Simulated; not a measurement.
# The complex V_K-H in K2TiF6 (P-3m1) at charge 0, part 2 of 2

Aim: the structure, spin and electronic states of V_K-H in K2TiF6 (P-3m1) with charge 0. The model is a cell of 54 host atoms with 1 K taken out and 1 H put in.

Plane-wave PAW DFT, PBEsol; relaxation and single points of a defect supercell.

So far: Set-up; Relaxing the atoms, PBEsol.

## 2. Relaxing the atoms, PBEsol (continued)

Level of this step: plane-wave PAW DFT, PBEsol; relaxation of all atoms of a defect supercell.

Step by step:

```
step  energy less that of the first step (eV)  largest force component (eV/Å)
   1                                   0.0000                          4.7980
   2                                  -1.0641                          3.6046
   3                                  -1.5919                          4.3590
   4                                  -1.8727                          0.6759
   5                                  -1.9753                          1.1916
   6                                  -2.0803                          1.4105
   7                                  -2.2045                          1.0096
   8                                  -2.3325                          0.4749
   9                                  -2.4362                          0.3638
  10                                  -2.5649                          0.3939
  11                                  -2.6078                          0.4726
  12                                  -2.6365                          0.2112
  13                                  -2.6506                          0.1257
  14                                  -2.6315                          0.4939
  15                                  -2.6597                          0.0563
  16                                  -2.6631                          0.1636
  17                                  -2.6677                          0.0518
  18                                  -2.6688                          0.0607
  19                                  -2.6692                          0.0348
  20                                  -2.6694                          0.0099
```

Relaxation step 14 was tried and not accepted.

The atoms that moved most (Å, from the sites as typed, ahead of the random displacement, the mean shift of all atoms taken out):

```
atom      dx      dy      dz  length
 H54   0.636  -0.931  -0.575   1.266
 F41   0.082  -0.100  -0.366   0.388
 F49   0.026   0.317   0.200   0.376
 F21  -0.146   0.014  -0.247   0.287
 F47   0.211   0.115  -0.132   0.274
 K30   0.190  -0.091  -0.131   0.248
 F17  -0.184  -0.007   0.137   0.229
 F12   0.060  -0.041  -0.200   0.213
```

The largest force component ends at 0.0099 eV/Å, within the tolerance of 0.02 eV/Å. The energy fell by 2.67 eV, counted from the randomly displaced start.

Neighbours of the ideal centre at the end:

```
atom  distance (Å)
 H54         2.330
 F49         2.614
 F41         2.619
 F44         2.898
 F46         2.927
 F52         2.961
 F37         2.962
 F50         3.007
 F11         3.017
 F51         3.033
```

Neighbours of the added atoms: H54: F41 1.13, F49 1.16, F47 2.48 Å.

Among the atoms that came to bonding distance: F49–H54 1.16 Å (from 2.62).

## 3. Single point

The relaxed structure is kept and the sampling changed to a 2×2×2 shifted mesh. This run also reports how far each state near the gap is spread, and the spin density at the nuclei.

The sampling is now a 2×2×2 shifted mesh.

Input file q0_M2.point/input.yaml:

```yaml
crystal:
  checkpoint: "../q0_M2.relax.run"
  host: checkpoint
basis:
  ecutwfc: 420
  xc_grid: 2
hamiltonian:
  xc: pbesol
kpoints:
  mp_grid: { grid: [2, 2, 2], shift: [0.5, 0.5, 0.5] }
magnetization:
  spin_polarized: true
  initial_magnetization: 2
  spin_locking: { lock_magnetization: hard }
scf:
  occupations: { method: fermi_dirac, width: 0.01 }
  max_iter: 80
output:
  forces: true
  eigenvalues: true
  charged_corrections:
    epsilon: [2.35, 2.35, 2.3]
    static_epsilon: [9.46, 9.46, 10.69]
    defect_position: [0.666667, 0.666667, 0.650094]
  eigenstates: { localisation: true }
  populations: true
  efg: {}
  band_densities: [{ bands: [v1, v1] }, { bands: [c1, c1] }]
  write_density: true
  write_potential: true
  volumetric_format: npy
checkpoint:
  read: "../q0_M2.relax.run"
  write: "../q0_M2.point.run"
  compress: false
  write_wavefunctions: false
  write_every: 100000
```

On the command line:

```bash
dft run input.yaml --threads 4 --pin off --max-ram 7536MiB --backend cpu --events-out ev --progress --plain --runs-dir out
```

Numbers of over 12 decimals in the logs are rounded to 6 here.

The program printed:

```text
[...]
crystal.checkpoint: the structure is that of <dir>, a `relax` run, at its step 20: its result, under pbesol at a charge of 0 e; 54 atoms read, 0 with a starting moment; crystal.structure_sha256 for this input is
[...]
Crystal: 54 atoms, lattice volume = 785.695 Å³
Basis set: ecut = 420 eV, 15427 PW (Γ), exchange–correlation on 144×144×128 points (8 copies of the dense FFT grid, shifted against one another)
Bands: 267, of which v1, the nominal top of the filled ones, is band 212 counted from 1 (211 counted from 0)
Symmetry: 1 space group operations
[...]
k-points: 4 of 8 (time reversal used)
[...]
Stability of the state it starts from, as read at its close in the collinear treatment: not read negative (Ritz values of 1 − χ₀K, real part plus size of imaginary part, from 0.88 to 1.1, by its mixing steps under no symmetry); [...]
Starting moments: Σ|m| = 2 μB on 54 of 54 sites; this step starts from the density that it was given
[...]
iter 1 solved again at ethr=1.47e-5 eV; its pass at ethr=3.10e-3 eV (dr2=6.22e-2 eV) is discarded
SCF iter   1: F=—  HF=-60419.314000 eV  |F-HF|=—  |Δ(HF+E_count)|=         —  Δρ=2.44e-3 (↑8.80e-4 ↓2.44e-3)  dr2=6.16e-2  dr2_m=1.19e-2  M=2.000 μB ∫|m|=2.059 μB  β_m=0.30  ethr=1.47e-5  ⟨swp⟩=6.0  Hψ=12802  notcnv=0
[...]
spin=Collinear: Kerker preconditioning applied to the charge; magnetization (m = ρ↑ − ρ↓) channel mixes plain (no charge-response kernel on spin).
SCF iter   2: F=—  HF=-60419.316569 eV  |F-HF|=—  |Δ(HF+E_count)|=   2.57e-3  Δρ=3.83e-3 (↑3.83e-3 ↓2.12e-3)  dr2=2.94e-1  dr2_m=3.24e-2  M=2.000 μB ∫|m|=2.066 μB  β_m=0.14  ethr=1.45e-5  ⟨swp⟩=2.0  Hψ=2903  notcnv=0  recentre
[...]
SCF iter  44: F=-60419.312817 eV  HF=-60419.312817 eV  |F-HF|=2.79e-9  |Δ(HF+E_count)|=  4.51e-10  Δρ=3.09e-7 (↑3.09e-7 ↓1.66e-7)  dr2=3.58e-9  dr2_m=1.78e-10  M=2.000 μB ∫|m|=2.060 μB  ethr=2.82e-12  ⟨swp⟩=5.2  Hψ=8174  notcnv=0
SCF 1 converged in 44 iterations: F = -60419.312817 eV  dr2 = 3.58e-9
[...]
WARN: The input density's exchange-correlation potential varies sharply where the density is thin. Do not read a vacuum level from v_tot or v_xc, or from such a field of the output density. [...]
SCF converged after 44 iterations
[...]
Magnetization: 2.0000 μB (213.0000 up, 211.0000 down)
Absolute magnetization: 2.0542 μB (∫|ρ↑−ρ↓|, with the PAW one-centre terms)
[...]
Per-site moments (μB) at R_I (Å): [(-0.000221987, 1.128892), (-0.000107631, 1.128526), (-0.000134514, 1.145364), [... 51 left out ...]
Free energy (F): -60419.312817 eV
[...]
Internal energy: -60419.284041 eV  (E = F + TS)
E sigma→0 (E₀):  -60419.298429 eV
Entropy (-TS):   -0.028776 eV (-0.533 meV/atom)
Fermi energy:    3.796646 (↑ 6.342589, ↓ 1.251814) eV
[...]
--- Forces (eV/Å), atoms counted from 1 ---
  atom   1  K      0.00094554     0.00906413    -0.00462006
  atom   2  K     -0.00840182    -0.00321421     0.00224203
  [... 8 atoms left out ...]
  atom  11  F     -0.01811956    -0.01107360     0.01563831
  [... 25 atoms left out ...]
  atom  37  F     -0.01488588    -0.02229377     0.01908630
  [... 3 atoms left out ...]
  atom  41  F     -0.00044529     0.00103904    -0.00706978
  [... 2 atoms left out ...]
  atom  44  F      0.00351860    -0.00211890     0.00027328
  [... 1 atom left out ...]
  atom  46  F     -0.00466240     0.00067910    -0.00251927
  [... 2 atoms left out ...]
  atom  49  F      0.00461122    -0.00706794    -0.00630820
  atom  50  F      0.01171148     0.02085832    -0.02114757
  atom  51  F     -0.01769958     0.00153268     0.00212835
  atom  52  F     -0.01766923     0.01452621    -0.01394696
  [... 1 atom left out ...]
  atom  54  H     -0.00749493     0.00602081     0.00694915
  max |Σ_I F_I| component: 1.85e-5 eV/Å
--- PAW observables at the nuclei: V_zz in 10²¹ V/m², potentials from the cell's mean, atoms counted from 1 ---
  [... 20 lines on atoms farther from the defect left out ...]
  atom  11  F  V_zz =    +3.463106   η = 0.1639   by run symmetry: allowed
            electrostatic potential = -735.020121 V   contact ρ = 3110.205481 e/Å³   contact ρ_s (e/Å³): all electrons +0.000725, valence +0.060435
  [... 50 lines on atoms farther from the defect left out ...]
  atom  37  F  V_zz =    +2.458114   η = 0.7319   by run symmetry: allowed
[...]
atom  41  F  V_zz =   +10.643578   η = 0.3843   by run symmetry: allowed
[...]
atom  44  F  V_zz =    +2.686208   η = 0.1888   by run symmetry: allowed
[...]
atom  46  F  V_zz =    +3.400016   η = 0.2367   by run symmetry: allowed
[...]
atom  49  F  V_zz =    +9.604593   η = 0.6698   by run symmetry: allowed
[...]
atom  50  F  V_zz =    +3.354375   η = 0.2019   by run symmetry: allowed
[...]
atom  51  F  V_zz =    +3.139951   η = 0.1896   by run symmetry: allowed
[...]
atom  52  F  V_zz =    +3.348179   η = 0.4202   by run symmetry: allowed
[...]
atom  54  H  V_zz =    +1.015291   η = 0.1058   by run symmetry: allowed
[...]
--- Band table (eV; the first three rows and the last of 8) ---
[...]
[... further k-points left out ...]
--- Löwdin populations: 54 sites ---
  site symbol       q [e]    m [muB]
     0      K      8.1773    -0.0005
     1      K      8.1769    -0.0000
  [... 8 atoms left out ...]
    10      F      7.4696     0.0360
  [... 25 atoms left out ...]
    36      F      7.4665     0.0425
  [... 3 atoms left out ...]
    40      F      7.4622     0.0012
  [... 2 atoms left out ...]
    43      F      7.4708     0.0132
  [... 1 atom left out ...]
    45      F      7.4731     0.0241
  [... 2 atoms left out ...]
    48      F      7.4584     0.0008
    49      F      7.4669     0.0322
    50      F      7.4642     0.0424
    51      F      7.4584     0.0371
  [... 1 atom left out ...]
    53      H      0.5659     0.0006
  spilling = 0.003005 (of n_electrons = 424.000000)
--- Band densities, each state counted as filled ---
  window                                       electrons  max residual (eV)  cut levels
  bands: [v1, v1]                    1.000000 + 1.000000             4.8e-8           0
  bands: [c1, c1]                    1.000000 + 1.000000             5.0e-5           0
```

It took 7.3 min on 4 threads of Arm Neoverse V1, shared host; peak memory 4.3 GiB; 29 min of CPU time.

Reading the cycles: dr2 is the Hartree energy of the density residual (eV), the measure of convergence; HF is the Harris–Foulkes estimate of the energy, which meets the free energy F at convergence.

Under PBEsol at a 2×2×2 shifted mesh the largest force component on this structure is 0.04 eV/Å.

From eigenstates.tsv, first k-point; energies on the run's zero. The participation number counts the atoms that a state is spread over, of 54; bands count from 0.

```
spin  band  energy (eV)  occupation  participation  largest share on  share
down   205        1.137        1.00           21.4               F53   0.10
down   206        1.177        1.00           23.6               F10   0.08
down   207        1.199        0.99           24.5               F25   0.08
down   208        1.213        0.98           20.8               F16   0.11
down   209        1.219        0.96           22.5               F25   0.09
down   210        1.231        0.89           24.5               F13   0.09
down   211        1.281        0.05           18.7               F14   0.13
down   212        6.475        0.00            4.9              Ti33   0.35
down   213        6.482        0.00            4.3               Ti8   0.38
down   214        6.497        0.00            2.3              Ti33   0.65
down   215        6.510        0.00            2.9               Ti8   0.56
  up   207        1.110        1.00           19.9               F10   0.13
  up   208        1.135        1.00           19.8               F25   0.08
  up   209        1.149        1.00           24.2               F53   0.09
  up   210        1.165        1.00           18.5               F25   0.10
  up   211        1.181        1.00           17.9               F38   0.11
  up   212        6.333        0.72            7.3               Ti9   0.25
  up   213        6.355        0.23            7.7               Ti9   0.24
  up   214        6.367        0.08            5.2              Ti35   0.30
  up   215        6.382        0.02            5.4              Ti33   0.38
  up   216        6.398        0.00            7.2               Ti8   0.27
  up   217        6.407        0.00            7.3              Ti33   0.24
```

Löwdin populations of the atoms near the centre, and their excess over far atoms of the same element, which can also hold differences between inequivalent host sites (the log counts sites from 0):

```
atom  distance from the centre (Å)  electrons  excess
 H54                          2.33      0.566       -
 F49                          2.61      7.458  -0.031
 F41                          2.62      7.462  -0.027
 F44                          2.90      7.471  -0.018
 F46                          2.93      7.473  -0.016
 F52                          2.96      7.458  -0.031
 F37                          2.96      7.467  -0.023
 F50                          3.01      7.467  -0.022
```

The largest moments in the atoms' spheres: Ti9 0.20, Ti35 0.17, F14 0.11, Ti34 0.09, F48 0.08, Ti7 0.08 μB.

Contact couplings A = (2/3) μ0 ge μB gN μN ρs / (2S h), for each element's most abundant magnetic isotope:

```
atom  isotope  distance from the centre (Å)  contact spin density (e/Å³)  A (MHz)
 F14      19F                          4.94                       0.0189      5.9
 Ti9     47Ti                          4.70                       -0.280      5.2
Ti35     47Ti                          3.64                       -0.241      4.5
 F48      19F                          4.85                       0.0131      4.1
Ti34     47Ti                          3.51                       -0.183      3.4
 F13      19F                          5.02                      0.00853      2.7
 F10      19F                          5.01                      0.00851      2.7
 Ti7     47Ti                          4.68                       -0.138      2.6
 F20      19F                          5.31                      0.00784      2.4
 Ti8     47Ti                          4.75                       -0.129      2.4
```

Spin density in the ac plane at fractional y = 0.667, through the centre, with atoms of K and Ti and F within 0.45 Å of it.

Values in e/Å³, 13 rows by 16 columns, each cell a mean:
```
0.00 0.00 0.00 0.00 0.02 0.05 0.00 0.02 0.03 0.00 0.00 0.00 0.00 0.00 0.00 0.00
0.00 0.00 0.00 0.00 0.00 0.01 0.00 0.05 0.02 0.00 0.00 0.00 0.00 0.00 0.00 0.00
0.00 0.00 0.00 0.00 0.00 0.00 0.00 0.00 0.00 0.00 0.00 0.00 0.00 0.00 0.00 0.00
0.00 0.00 0.01 0.01 0.00 0.00 0.00 0.00 0.00 0.00 0.00 0.00 0.00 0.00 0.00 0.00
0.00 0.00 0.06 0.11 0.01 0.01 0.00 0.00 0.00 0.00 0.00 0.00 0.00 0.00 0.00 0.00
0.00 0.00 0.06 0.03 0.01 0.08 0.01 0.00 0.00 0.00 0.00 0.00 0.00 0.00 0.00 0.00
0.00 0.00 0.00 0.00 0.03 0.10 0.04 0.00 0.00 0.00 0.00 0.00 0.00 0.00 0.00 0.00
0.00 0.00 0.00 0.00 0.00 0.04 0.01 0.02 0.05 0.00 0.00 0.00 0.00 0.00 0.00 0.00
0.00 0.00 0.00 0.00 0.00 0.00 0.00 0.04 0.01 0.00 0.00 0.00 0.00 0.00 0.00 0.00
0.00 0.00 0.00 0.00 0.00 0.00 0.00 0.00 0.00 0.00 0.00 0.00 0.00 0.00 0.00 0.00
0.00 0.00 0.01 0.01 0.00 0.00 0.00 0.00 0.00 0.00 0.00 0.00 0.00 0.00 0.00 0.00
0.00 0.00 0.03 0.01 0.01 0.03 0.01 0.00 0.00 0.00 0.00 0.00 0.00 0.00 0.00 0.00
0.00 0.00 0.00 0.00 0.02 0.07 0.01 0.00 0.00 0.00 0.00 0.00 0.00 0.00 0.00 0.00
```
Columns run along a (9.9 Å), rows up along c (9.3 Å). Atoms in or near the plane, at fractional coordinates: K at (0.01, 0.36), K at (0.67, 0.15), Ti at (0.33, 0.01), F at (0.49, 0.39), F at (0.17, 0.12), K at (0.99, 0.84), Ti at (0.34, 0.51), F at (0.49, 0.90), F at (0.18, 0.62).

Electrostatic potential energy in the ac plane at fractional y = 0.667, through the centre, with atoms of K and Ti and F within 0.45 Å of it. With pseudopotentials it is smooth inside the atoms' cores, unlike the true potential.

Values in eV, 13 rows by 16 columns, each cell a mean:
```
  0   6   8   2 -19 -28 -13 -22 -16   9   9   9   9   9   6  -1
-30  -2   7   8   4   2   3 -27 -22   9  11  10  10   8  -5 -32
-29  -1   8  10  10   9  10   9   9  11  11  10  10   8  -4 -31
  2   7   7   7  10   9  10  10  11  10  10  10  10   9   6   1
  9   7 -26 -26   3   3   5   9  10  10  10  10  10  10  10   9
  9   8 -13 -16 -14 -28 -17   4   9  10  11  10  10  10  10  10
  4   7   8   3 -23 -36 -26  -1   7  10  11  11  10  10   8   5
-27  -4   7   6  -3 -13  -7 -29 -25   8  10  11  10   9   2 -21
-37 -10   7   9   8   7   7 -15 -14   8   9   9   9   8  -1 -31
 -7   4   8  10  10  10  10  10   8   4  -4  -1   6   8   6  -4
  8   7 -11  -4   8   8   9   9   7 -11 -36 -30   0   8   9   8
 10   2 -34 -25  -6 -12  -1   7   7  -6 -30 -23   2   8  10  10
  9   9   2  -4 -28 -36 -20   4   8   6   2   4   7   9   9   9
```
Columns run along a (9.9 Å; values clipped at the 3rd and 97th percentile), rows up along c (9.3 Å). Atoms in or near the plane, at fractional coordinates: K at (0.01, 0.36), K at (0.67, 0.15), Ti at (0.33, 0.01), F at (0.49, 0.39), F at (0.17, 0.12), K at (0.99, 0.84), Ti at (0.34, 0.51), F at (0.49, 0.90), F at (0.18, 0.62).

Valence density in the ac plane at fractional y = 0.667, through the centre, with atoms of K and Ti and F within 0.45 Å of it. It is the smooth field of the valence electrons, not physical close to the nuclei.

Ten steps, logarithmic in the rise over the least value, from '_' (0 e/Å³) to '@' (10 e/Å³), each cell a mean:
```
....____....::**%%@@%%++++****==::__________________....
++--..____....--++++====##@@@@**--..______________::==++
##**--..__......::::::==##@@@@**--______________..==**##
%%##==..____......__..::++****==::______________::++##%%
##**==..______________..::::::..________________..==**##
++==::..________________________________________..::==++
::......----::..__________________________________..::::
____::==**##++--..______________________________________
____::**@@@@%%==::........______________________________
____::++%%@@##++==++==--..______________________________
____..--++**++++##%%%%**::..____________________________
______..::----++%%@@@@##--::....________________________
--::..__....::==##@@%%**==++==--..__________________::--
**++--..__....::==**++==**%%%%**::________________::==**
####++::__......::::::==##@@@@##--..____________..--**##
%%##++::____..........--**%%%%**::..____________..--**##
##**==..______________..--====--........__________::++**
==--::......____________..........::----::..______..::==
......::----::..______________..--++****++--..________..
__..::++####==::..__....______::==##%%##**==..__________
__..==##@@@@##--::........____::++##%%##**==..__________
__..--##@@@@**====++==::....__..--++##**++--..__________
____::==****++**%%@@##==::........--==--::..____________
____....::::--##@@@@@@**----::..........________________
```
Columns run along a (9.9 Å), rows up along c (9.3 Å). Atoms in or near the plane, at fractional coordinates: K at (0.01, 0.36), K at (0.67, 0.15), Ti at (0.33, 0.01), F at (0.49, 0.39), F at (0.17, 0.12), K at (0.99, 0.84), Ti at (0.34, 0.51), F at (0.49, 0.90), F at (0.18, 0.62).

## 4. Outcome

```
charge                                                                 : 0
total moment                                                           : 2.00 μB, locked in the input
energy over the lowest state of this charge, uncorrected               : 4.94 eV
energy gained in the first finished relaxation of this state as set up : 2.67 eV, from the start as set up
largest displacement from the places given at the start                : 1.27 Å
atoms nearest to the centre                                            : H 2.33, F 2.61, F 2.62, F 2.90, F 2.93, F 2.96, F 2.96, F 3.01, F 3.02 Å
states at the filling edge                                             : filled in part
largest moment in an atom's sphere                                     : 0.20 μB on Ti9
```

**Reading.** At charge 0 the cell relaxes by 2.67 eV from its start (a figure that depends in part on that start) in its first finished relaxation; after the last one (PBEsol) atoms stand up to 1.27 Å from the places given at the start. Another run of this charge, with another spin or start, lies 4.94 eV lower under PBEsol at a 2×2×2 shifted mesh, so this is not the ground state. The energy fell by 2.669 eV from the randomly displaced start; against the sites as typed, H54 ends farthest off, by 1.27 Å, once the mean shift is taken out. Under PBEsol at a 2×2×2 shifted mesh, some levels at the filling edge are filled in part, under a smearing of 0.01 eV. Under PBEsol the spin or a carrier reads as spread out; as far as it is, those hyperfine couplings shrink as the cell grows and aren't those of a centre alone. Keep in mind: PBEsol makes the gap too small and tends to spread out bound carriers.

[Logs are printed without paths, hosts, clocks, repeated set-up lines and the standing remarks that a program may print on its own settings, such as how far it seeks lower states.]

[Hosts, paths, dates, database ids (printed as entryN), source tags and the programs' standing remarks are cut or masked in the printed files.]

[A defect's name tells the site on which it was built; relaxed atoms can leave that site.]

[For some hosts the program warned that the k-mesh of the response run may be too coarse for force constants and the static dielectric constant; such warnings are not shown here.]
